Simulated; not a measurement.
A series of runs on CdF2 (Fm-3m).

```xyz
3
Lattice="0.0000 2.6940 2.6940 2.6940 0.0000 2.6940 2.6940 2.6940 0.0000" Properties=species:S:1:pos:R:3 pbc="T T T"
Cd    0.0000    0.0000    0.0000
F     1.3470    1.3470    1.3470
F     4.0410    4.0410    4.0410
```

The cell and positions come from the Crystallography Open Database and are kept as given unless a step says otherwise.

Gaps on one mesh (6×6×6 mesh, 163 empty bands, screening to 150 eV, PAW set soft_1 files) as the start is changed. Program: an electronic-structure code.

```
          run  U (eV)  start gap (eV)  G0W0 gap (eV)
          PBE       0           3.118          5.385
PBE+U(Cd-d,3)       3           3.230          5.448
PBE+U(Cd-d,6)       6           3.298          5.522
```

**Question.** Fit the last column against U by a straight line and predict the withheld run, PBE+U(Cd-d,4) (U = 4). How good is the prediction?

Least squares: the means are x = 3 and y = 5.452 eV; Σ(x − x̄)(y − ȳ) = 0.4098 and Σ(x − x̄)² = 18, so the slope is 0.02277.

G0W0: 5.383 +0.0228 x eV, with an r.m.s. residual of 0.002 eV. It predicts 5.474 eV; the run gave 5.473 eV, a miss of −0.001 eV, 1 % of the range of the series. The prediction is good.

The slopes are 0.030 (start) and 0.023 (G0W0) eV per unit.

Limits: not at the basis limit; d shell near the gap, gap tends to lie low; no spin-orbit coupling.

Measured cost of this study's runs, whether or not they are used above (G0W0, CdF2, 3 atoms, k-mesh 6×6×6, cutoff 420 eV, 163 empty bands, screening cutoff 150 eV, contour deformation), all on 1 × NVIDIA H100 80GB HBM3 (shared by up to 6 runs) with 2 threads of AMD EPYC 7R13 (Zen 3), shared host:

| level | runs | wall time |
| --- | --- | --- |
| PBE | 1 | 19 s |
| PBE+U | 3 | 17 to 23 s each |

[Paths, hosts, dates, memory and timing lines, banners, echoed tables and standing remarks are left out of the program output.]

[Logs are printed without paths, hosts, clocks, repeated set-up lines and the standing remarks that a program may print on its own settings, such as how far it seeks lower states.]

[Runs of the session that timed out or met a known fault of the program may be left out.]

[Cells called generated may have been cut or substituted from an entry of the Crystallography Open Database or the Materials Project.]

[Hosts, paths, dates, database ids (printed as entryN), source tags and the programs' standing remarks are cut or masked in the printed files.]
